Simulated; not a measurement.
# H_i (10-fold void) (+1) in a 128-atom cell of C (Fd-3m)

Aim: the structure, spin and electronic states of H_i (10-fold void) in C (Fd-3m) with charge +1. The model is a cell of 128 host atoms with 1 H put in.

Main program and level: unnamed code; plane-wave PAW DFT, PBEsol and r2SCAN; relaxation and single points of a defect supercell at fixed charge in a uniform background.

### Step 1. The structure

The cell holds 129 atoms: 128 C and 1 H. Its edges and angles: a = 10.052 Å, b = 10.052 Å, c = 10.052 Å, α = 60.0°, β = 60.0°, γ = 60.0°. It derives from C (space group Fd-3m). Nearest the centre at fractional (0.188, 0.688, 0.688): H129 at 0.00 Å, C63 at 1.54 Å, C31 at 1.54 Å, C61 at 1.54 Å, C55 at 1.54 Å, C32 at 1.78 Å, C62 at 1.78 Å, C56 at 1.78 Å. The cell carries charge +1.

Screening for the image-charge correction: ε∞ = 5.87, ε0 = 5.87, from a response run on this crystal (DFPT, PBEsol) at that run's own cell.

The cell's shortest repeat is 10.1 Å.

### Step 2. Relaxing the atoms, PBEsol

Each atom starts 0.05 Å or so off its site in a random direction: a symmetric start keeps its symmetry, and would miss off-centre moves and Jahn–Teller distortions. Forces are taken at one point at (¼, ¼, ¼). The cell holds 1 electron fewer than the neutral one, with a uniform background that keeps it neutral on the whole.

Contents of qp1.relax/input.yaml:

```yaml
crystal:
  lattice:
    - [0.0, 7.107606, 7.107606]
    - [7.107606, 0.0, 7.107606]
    - [7.107606, 7.107606, 0.0]
  atoms:
    - { symbol: C, position: [0.0, 0.0, 0.0] }
    - { symbol: C, position: [0.0625, 0.0625, 0.0625] }
[... 2 atom lines left out ...]
    - { symbol: C, position: [0.0, 0.0, 0.5] }
    - { symbol: C, position: [0.0625, 0.0625, 0.5625] }
    - { symbol: C, position: [0.0, 0.0, 0.75] }
[... 9 atom lines left out ...]
    - { symbol: C, position: [0.0, 0.5, 0.0] }
    - { symbol: C, position: [0.0625, 0.5625, 0.0625] }
[... 3 atom lines left out ...]
    - { symbol: C, position: [0.0625, 0.5625, 0.5625] }
    - { symbol: C, position: [0.0, 0.5, 0.75] }
    - { symbol: C, position: [0.0625, 0.5625, 0.8125] }
    - { symbol: C, position: [0.0, 0.75, 0.0] }
[... 3 atom lines left out ...]
    - { symbol: C, position: [0.0, 0.75, 0.5] }
    - { symbol: C, position: [0.0625, 0.8125, 0.5625] }
    - { symbol: C, position: [0.0, 0.75, 0.75] }
    - { symbol: C, position: [0.0625, 0.8125, 0.8125] }
[... 2 atom lines left out ...]
    - { symbol: C, position: [0.25, 0.0, 0.25] }
[... 1 atom line left out ...]
    - { symbol: C, position: [0.25, 0.0, 0.5] }
    - { symbol: C, position: [0.3125, 0.0625, 0.5625] }
    - { symbol: C, position: [0.25, 0.0, 0.75] }
[... 1 atom line left out ...]
    - { symbol: C, position: [0.25, 0.25, 0.0] }
[... 5 atom lines left out ...]
    - { symbol: C, position: [0.25, 0.25, 0.75] }
    - { symbol: C, position: [0.3125, 0.3125, 0.8125] }
    - { symbol: C, position: [0.25, 0.5, 0.0] }
[... 3 atom lines left out ...]
    - { symbol: C, position: [0.25, 0.5, 0.5] }
    - { symbol: C, position: [0.3125, 0.5625, 0.5625] }
    - { symbol: C, position: [0.25, 0.5, 0.75] }
    - { symbol: C, position: [0.3125, 0.5625, 0.8125] }
    - { symbol: C, position: [0.25, 0.75, 0.0] }
[... 1 atom line left out ...]
    - { symbol: C, position: [0.25, 0.75, 0.25] }
    - { symbol: C, position: [0.3125, 0.8125, 0.3125] }
    - { symbol: C, position: [0.25, 0.75, 0.5] }
    - { symbol: C, position: [0.3125, 0.8125, 0.5625] }
    - { symbol: C, position: [0.25, 0.75, 0.75] }
    - { symbol: C, position: [0.3125, 0.8125, 0.8125] }
[... 14 atom lines left out ...]
    - { symbol: C, position: [0.5, 0.25, 0.75] }
[... 5 atom lines left out ...]
    - { symbol: C, position: [0.5, 0.5, 0.5] }
    - { symbol: C, position: [0.5625, 0.5625, 0.5625] }
    - { symbol: C, position: [0.5, 0.5, 0.75] }
[... 3 atom lines left out ...]
    - { symbol: C, position: [0.5, 0.75, 0.25] }
[... 1 atom line left out ...]
    - { symbol: C, position: [0.5, 0.75, 0.5] }
[... 1 atom line left out ...]
    - { symbol: C, position: [0.5, 0.75, 0.75] }
[... 7 atom lines left out ...]
    - { symbol: C, position: [0.75, 0.0, 0.75] }
[... 10 atom lines left out ...]
    - { symbol: C, position: [0.8125, 0.5625, 0.0625] }
[... 6 atom lines left out ...]
    - { symbol: C, position: [0.75, 0.75, 0.0] }
[... 5 atom lines left out ...]
    - { symbol: C, position: [0.75, 0.75, 0.75] }
    - { symbol: C, position: [0.8125, 0.8125, 0.8125] }
    - { symbol: H, position: [0.1875, 0.6875, 0.6875] }
  host:
    repeats: [4, 4, 4]
    atoms:
      - { symbol: C, position: [0.0, 0.0, 0.0] }
      - { symbol: C, position: [0.25, 0.25, 0.25] }
total_charge: 1
basis:
  ecutwfc: 420
  xc_grid: 2
hamiltonian:
  xc: pbesol
kpoints:
  mp_grid: { grid: [1, 1, 1], shift: [0.25, 0.25, 0.25] }
scf:
  occupations: { method: fixed }
  max_iter: 80
output:
  forces: true
  charged_corrections:
    epsilon: 5.87
    static_epsilon: 5.87
    defect_position: [0.1875, 0.6875, 0.6875]
relax:
  f_tol: 0.02
  max_steps: 80
  random_displacement: { amplitude: 0.05, seed: 19 }
checkpoint:
  write: "../qp1.relax.run"
  compress: false
  write_wavefunctions: true
  write_every: 100000
```

Run with:

```sh
> dft run input.yaml --threads 8 --pin off --max-ram 22609MiB --backend cpu --events-out ev --progress --plain --runs-dir out
```

Numbers of over 12 decimals in the logs are rounded to 6 here.

Output:

```text
[... repeated set-up lines and file paths are left out, and long positions are rounded to six places ...]
Engine: dft, aarch64-unknown-linux-gnu
Pseudopotentials: kind: paw
Pseudopotential: C, paw, valence charge 4, recommended cutoff 420 eV (normal), C.paw
Pseudopotential: H, paw, valence charge 1, recommended cutoff 420 eV (normal), H.paw
Functional definition: PBEsol
  exchange = pbesol_x
  correlation = pbesol_c
Crystal: 129 atoms, lattice volume = 718.125 Å³
Basis set: ecut = 420 eV, 14163 PW (Γ), exchange–correlation on 144×144×144 points (8 copies of the dense FFT grid, shifted against one another)
Bands: 385, of which v1, the nominal top of the filled ones, is band 256 counted from 1 (255 counted from 0)
Symmetry: 1 space group operations
k-points: 1
Non-local potential: C, projectors of the file, l = 0: 2, l = 1: 2, l = 2: 1
Non-local potential: H, projectors of the file, l = 0: 2, l = 1: 1
PAW form: soft (Blöchl's): semilocal exchange-correlation on the pseudo side does not see the compensation charge
PAW frozen core: C, regenerated for the run's functional, and the local potential with it (the file was generated under x = pbe(κ = 0.804, μ = 0.219515), c = pbe(β = 0.066725))
PAW one-centre angular grid: C, 110 points (default); XC on 64 Gauss nodes
PAW one-centre angular grid: H, 110 points (default); XC on 64 Gauss nodes
Initial density: superposition of atomic densities (neutral atoms scaled as one to the charged cell's electrons: chi_scale 0, normalization atom), corrected by the library's trained network
Initial wavefunctions: pseudopotential atomic-orbital guess
Functional: x = pbesol(κ = 0.804, μ = 0.123457), c = pbesol(β = 0.046)
SCF iter   1: F=—  HF=-31587.104549 eV  |F-HF|=—  |Δ(HF+E_count)|=         —  Δρ=7.06e-3  dr2=4.15e-1  ethr=1.77e-3  ⟨swp⟩=5.0  Hψ=1301  notcnv=0  defer=123
preconditioner: auto → Resta (q_TF=auto, 2.579 Å⁻¹)  ε∞=4.4  [insulator: Δε(μ)=1.639 eV  Ē_g=17.063 eV  n_scr=180 (ndim 8)  ℏωp=31.4 eV  f_vac=0.000  ε∞_Penn≈4.4]
SCF iter   2: F=—  HF=-31587.020678 eV  |F-HF|=—  |Δ(HF+E_count)|=   8.39e-2  Δρ=3.71e-3  dr2=8.85e-2  ethr=8.10e-5  ⟨swp⟩=3.0  Hψ=396  notcnv=0  defer=127
SCF iter   3: F=—  HF=-31586.997268 eV  |F-HF|=—  |Δ(HF+E_count)|=   2.34e-2  Δρ=6.36e-4  dr2=2.87e-3  ethr=1.73e-5  ⟨swp⟩=3.0  Hψ=522  notcnv=0  defer=127
SCF iter   4: F=—  HF=-31586.996156 eV  |F-HF|=—  |Δ(HF+E_count)|=   1.11e-3  Δρ=1.70e-4  dr2=1.50e-4  ethr=5.60e-7  ⟨swp⟩=3.0  Hψ=641  notcnv=0  defer=127
SCF iter   5: F=—  HF=-31586.996190 eV  |F-HF|=—  |Δ(HF+E_count)|=   3.38e-5  Δρ=4.70e-5  dr2=1.04e-5  ethr=2.92e-8  ⟨swp⟩=2.0  Hψ=518  notcnv=0  defer=127
SCF iter   6: F=-31586.996192 eV  HF=-31586.996192 eV  |F-HF|=2.58e-8  |Δ(HF+E_count)|=   1.93e-6  Δρ=9.90e-6  dr2=4.24e-7  ethr=1.95e-9  ⟨swp⟩=3.0  Hψ=901  notcnv=0
SCF 1 converged in 6 iterations: F = -31586.996192 eV  dr2 = 4.24e-7
  greatest PAW one-centre occupation: 0.652 electrons in one spin orbital (limit 2), on the C atom at site 21 (counted from 0), in its partial waves of l = 0
relax step   1: F+E_penalty+E_count = -31586.99619209 eV  Δ(F+E_penalty+E_count) = +0.000e0 eV  max|allowed force component| = 3.510e0 eV/Å  Δτ_max = 0.0000 Å  (6 SCF iters, dr2 threshold 1.00e-5 eV, accepted)
[... the SCF cycles and remarks between the steps are left out from here to the last step ...]
relax step   2: F+E_penalty+E_count = -31592.66162300 eV  Δ(F+E_penalty+E_count) = -5.665e0 eV  max|allowed force component| = 1.800e0 eV/Å  Δτ_max = 0.0590 Å  (5 SCF iters, dr2 threshold 1.00e-4 eV, accepted)
relax step   3: F+E_penalty+E_count = -31594.17979016 eV  Δ(F+E_penalty+E_count) = -1.518e0 eV  max|allowed force component| = 5.222e-1 eV/Å  Δτ_max = 0.1955 Å  (5 SCF iters, dr2 threshold 1.00e-4 eV, accepted)
relax step   4: F+E_penalty+E_count = -31594.34614012 eV  Δ(F+E_penalty+E_count) = -1.663e-1 eV  max|allowed force component| = 9.158e-1 eV/Å  Δτ_max = 0.1753 Å  (4 SCF iters, dr2 threshold 2.30e-5 eV, accepted)
relax step   5: F+E_penalty+E_count = -31594.50354290 eV  Δ(F+E_penalty+E_count) = -1.574e-1 eV  max|allowed force component| = 1.196e0 eV/Å  Δτ_max = 0.1956 Å  (4 SCF iters, dr2 threshold 7.06e-5 eV, accepted)
relax step   6: F+E_penalty+E_count = -31594.67845671 eV  Δ(F+E_penalty+E_count) = -1.749e-1 eV  max|allowed force component| = 1.560e0 eV/Å  Δτ_max = 0.1953 Å  (5 SCF iters, dr2 threshold 1.00e-4 eV, accepted)
relax step   7: F+E_penalty+E_count = -31594.79731634 eV  Δ(F+E_penalty+E_count) = -1.189e-1 eV  max|allowed force component| = 3.742e-1 eV/Å  Δτ_max = 0.2000 Å  (5 SCF iters, dr2 threshold 1.00e-4 eV, accepted)
relax step   8: F+E_penalty+E_count = -31594.81403984 eV  Δ(F+E_penalty+E_count) = -1.672e-2 eV  max|allowed force component| = 2.918e-1 eV/Å  Δτ_max = 0.2000 Å  (5 SCF iters, dr2 threshold 8.75e-6 eV, accepted)
relax step   9: F+E_penalty+E_count = -31594.80904698 eV  Δ(F+E_penalty+E_count) = +4.993e-3 eV  max|allowed force component| = 1.752e-1 eV/Å  Δτ_max = 0.2000 Å  (5 SCF iters, dr2 threshold 5.32e-6 eV, rejected (line search))
relax step  10: F+E_penalty+E_count = -31594.81983979 eV  Δ(F+E_penalty+E_count) = -5.800e-3 eV  max|allowed force component| = 9.204e-2 eV/Å  Δτ_max = 0.0422 Å  (6 SCF iters, accepted)
relax step  11: F+E_penalty+E_count = -31594.82026089 eV  Δ(F+E_penalty+E_count) = -4.211e-4 eV  max|allowed force component| = 5.932e-2 eV/Å  Δτ_max = 0.0271 Å  (4 SCF iters, dr2 threshold 8.43e-7 eV, accepted)
relax step  12: F+E_penalty+E_count = -31594.82013816 eV  Δ(F+E_penalty+E_count) = +1.227e-4 eV  max|allowed force component| = 5.925e-2 eV/Å  Δτ_max = 0.0648 Å  (5 SCF iters, rejected (line search))
relax step  13: F+E_penalty+E_count = -31594.82026091 eV  Δ(F+E_penalty+E_count) = -2.014e-8 eV  max|allowed force component| = 5.925e-2 eV/Å  Δτ_max = 0.0000 Å  (5 SCF iters, accepted)
relax step  14: F+E_penalty+E_count = -31594.82013610 eV  Δ(F+E_penalty+E_count) = +1.248e-4 eV  max|allowed force component| = 5.964e-2 eV/Å  Δτ_max = 0.0649 Å  (4 SCF iters, dr2 threshold 1.46e-6 eV, rejected (line search))
relax step  15: F+E_penalty+E_count = -31594.82066309 eV  Δ(F+E_penalty+E_count) = -4.022e-4 eV  max|allowed force component| = 2.483e-2 eV/Å  Δτ_max = 0.0325 Å  (5 SCF iters, accepted)
SCF iter   1: F=—  HF=-31594.821516 eV  |F-HF|=—  |Δ(HF+E_count)|=         —  Δρ=1.43e-4  dr2=9.07e-5  ethr=4.94e-8  ⟨swp⟩=5.0  Hψ=727  notcnv=0  defer=127
SCF iter   2: F=—  HF=-31594.820716 eV  |F-HF|=—  |Δ(HF+E_count)|=   8.01e-4  Δρ=6.99e-5  dr2=1.78e-5  ethr=1.77e-8  ⟨swp⟩=2.0  Hψ=578  notcnv=0  defer=123
SCF iter   3: F=—  HF=-31594.820710 eV  |F-HF|=—  |Δ(HF+E_count)|=   5.49e-6  Δρ=9.14e-6  dr2=3.03e-7  ethr=3.48e-9  ⟨swp⟩=2.0  Hψ=518  notcnv=0  defer=123
SCF iter   4: F=-31594.820710 eV  HF=-31594.820710 eV  |F-HF|=4.08e-9  |Δ(HF+E_count)|=   5.16e-8  Δρ=2.00e-6  dr2=1.81e-8  ethr=1.95e-11  ⟨swp⟩=4.0  Hψ=953  notcnv=0
SCF 16 converged in 4 iterations: F = -31594.820710 eV  dr2 = 1.81e-8
relax step  16: F+E_penalty+E_count = -31594.82071013 eV  Δ(F+E_penalty+E_count) = -4.704e-5 eV  max|allowed force component| = 1.656e-2 eV/Å  Δτ_max = 0.0033 Å  (4 SCF iters, accepted)
NSCF: frozen V_eff on 1 k-points
the band table was solved once a step of the walk had ended and its energy, with any forces and stress, was formed, with the checks that follow a solve (1722 applications of the Hamiltonian). They found nothing against the state; [...]
SCF converged after 4 iterations
Free energy (F): -31594.820710 eV
Harris-Foulkes:  -31594.820710 eV  (|F-HF|=4.08e-9)
Internal energy: -31594.820710 eV  (E = F + TS)
E sigma→0 (E₀):  -31594.820710 eV
Fermi energy:    13.332018 eV
--- Per-component energies (eV) ---
  E_band       = 2270.370598
  E_kinetic    = 11837.621902
  E_local      = -7748.726573  (includes V_loc(G=0)·N_el)
  E_nonlocal   = 3421.299017
  E_hartree    = 1679.473544
  E_xc         = -6201.400912
  E_vxc        = -7722.682104  (∫ρ·V_xc dr)
  E_paw        = -12208.917480  (= ΣΔE_a)
  E_vpaw       = -876.088735  (= ΣTr[D̂ρ^β])
  E_aug_tail   = -0.000144  (compensation charges beyond the density's cutoff)
  E_ewald      = -22376.870930
  E_core_change = 2.700865  (= ΣΔE_core)
  E_smearing   = -0.000000  (= −TS)
  E_closure    = -0.000000  (closes the sum)
  E_deformation_potential = 21.845256  (in the stress; not in F)
  Σ components = -31594.820710   (vs F -31594.820710, Δ=0.00e0)
--- Forces (eV/Å), atoms counted from 1 ---
  atom   1  C     -0.00018938    -0.00096495     0.00022363
  atom   2  C     -0.00063781     0.00103637    -0.00074404
  [... 21 atoms left out ...]
  atom  24  C     -0.00884427    -0.00061516    -0.01656092
  [... 5 atoms left out ...]
  atom  30  C      0.00358154    -0.00305491     0.00219130
  atom  31  C      0.00822737    -0.00745110     0.00270037
  atom  32  C      0.00560433    -0.00538253     0.00198665
  [... 22 atoms left out ...]
  atom  55  C     -0.00939582     0.00301462     0.00814413
  atom  56  C     -0.00086387    -0.00658982     0.00263283
  [... 4 atoms left out ...]
  atom  61  C      0.00049835     0.00605026     0.00427703
  atom  62  C     -0.00061609     0.00120105    -0.00454173
  atom  63  C     -0.00792202    -0.00020023     0.00220194
  [... 65 atoms left out ...]
  atom 129  H      0.00546902     0.00518745     0.01412569
  max |Σ_I F_I| component: 1.85e-5 eV/Å
--- Charged-cell corrections in eV (Makov–Payne, q = +1.000 e, ε = 5.870) ---
  F (periodic)     = -31594.820710  (uncorrected; the corrections below are reported, never added to it)
  E_corr1          = +0.395600  (monopole, q²α_M/2εL)
  F Makov-Payne    = -31594.425110  (F + E_corr1; no measured alignment; for a localised charge, not one spread in a band: unchecked)
  no potential alignment in this run, which stands beside a crystal: run the host's input off dft write-host-input, and read the two finished runs by dft place-levels (neither reads a slab, a wire or a sheet, whose cell leaves a vacuum)
--- Band table (eV) ---
  k-point 0: bands = ["-8.2124", "-7.3631", "-6.8905", "-6.6726", [... 377 left out ...] "24.4653", "24.4852", "24.5209", "24.5484"]
--- Relaxed structure (16 steps of the walk, 13 accepted, 0 SCFs on fresh bases) ---
  F+E_penalty+E_count = -31594.82071013 eV   max|allowed force component| = 1.656e-2 eV/Å
  atoms:
    - { symbol: C, position: [0.000801, -0.000111, -0.000591] }
    - { symbol: C, position: [0.063643, 0.061650, 0.062146] }
    [... 21 atoms left out ...]
    - { symbol: C, position: [0.068102, 0.542065, 0.818885] }
    [... 5 atoms left out ...]
    - { symbol: C, position: [0.063103, 0.815286, 0.558765] }
    - { symbol: C, position: [-0.006866, 0.769042, 0.741687] }
    - { symbol: C, position: [0.062451, 0.819965, 0.811725] }
    [... 22 atoms left out ...]
    - { symbol: C, position: [0.256220, 0.492548, 0.749530] }
    - { symbol: C, position: [0.314165, 0.561205, 0.812598] }
    [... 4 atoms left out ...]
    - { symbol: C, position: [0.250887, 0.749471, 0.499956] }
    - { symbol: C, position: [0.313626, 0.812749, 0.561589] }
    - { symbol: C, position: [0.251497, 0.750922, 0.748651] }
    [... 65 atoms left out ...]
    - { symbol: H, position: [0.096548, 0.657450, 0.789250] }
```

Elapsed: 3.2 min, on 8 threads of Arm Neoverse V2, shared host; peak memory 1.9 GiB; 15 min of CPU time.

Relaxation path:

```
step  energy less that of the first step (eV)  largest force component (eV/Å)
   1                                   0.0000                          3.5101
   2                                  -5.6654                          1.8001
   3                                  -7.1836                          0.5222
   4                                  -7.3499                          0.9158
   5                                  -7.5074                          1.1958
   6                                  -7.6823                          1.5601
   7                                  -7.8011                          0.3742
   8                                  -7.8178                          0.2918
   9                                  -7.8129                          0.1752
  10                                  -7.8236                          0.0920
  11                                  -7.8241                          0.0593
  12                                  -7.8239                          0.0592
  13                                  -7.8241                          0.0593
  14                                  -7.8239                          0.0596
  15                                  -7.8245                          0.0248
  16                                  -7.8245                          0.0166
```

Relaxation steps 9, 12, 14 were tried and not accepted.

The atoms that moved most (Å, from the sites as typed, ahead of the random displacement, the mean shift of all atoms taken out):

```
atom      dx      dy      dz  length
H129   0.513   0.074  -0.858   1.002
 C24  -0.097   0.082  -0.103   0.164
 C31   0.079  -0.111   0.089   0.163
 C32   0.051  -0.009   0.055   0.075
 C55  -0.053   0.038  -0.006   0.066
  C7   0.022  -0.016   0.034   0.044
 C48  -0.028   0.026  -0.005   0.038
 C30  -0.004  -0.025   0.026   0.037
```

The largest force component ends at 0.0166 eV/Å, within the tolerance of 0.02 eV/Å. The energy fell by 7.82 eV, counted from the randomly displaced start.

Neighbours of H129 at the end:

```
atom  distance (Å)
 C31         1.167
 C24         1.190
 C32         1.603
 C55         1.686
 C63         1.980
 C56         1.986
 C17         2.046
 C30         2.137
```

Among the atoms that came to bonding distance: C24–H129 1.19 Å (from 1.78); C31–H129 1.17 Å (from 1.54).

[end of part 1 of 2]

[Logs are printed without paths, hosts, clocks, repeated set-up lines and the standing remarks that a program may print on its own settings, such as how far it seeks lower states.]

[Hosts, paths, dates, database ids (printed as entryN), source tags and the programs' standing remarks are cut or masked in the printed files.]

[A defect's name tells the site on which it was built; relaxed atoms can leave that site.]

[For some hosts the program warned that the k-mesh of the response run may be too coarse for force constants and the static dielectric constant; such warnings are not shown here.]
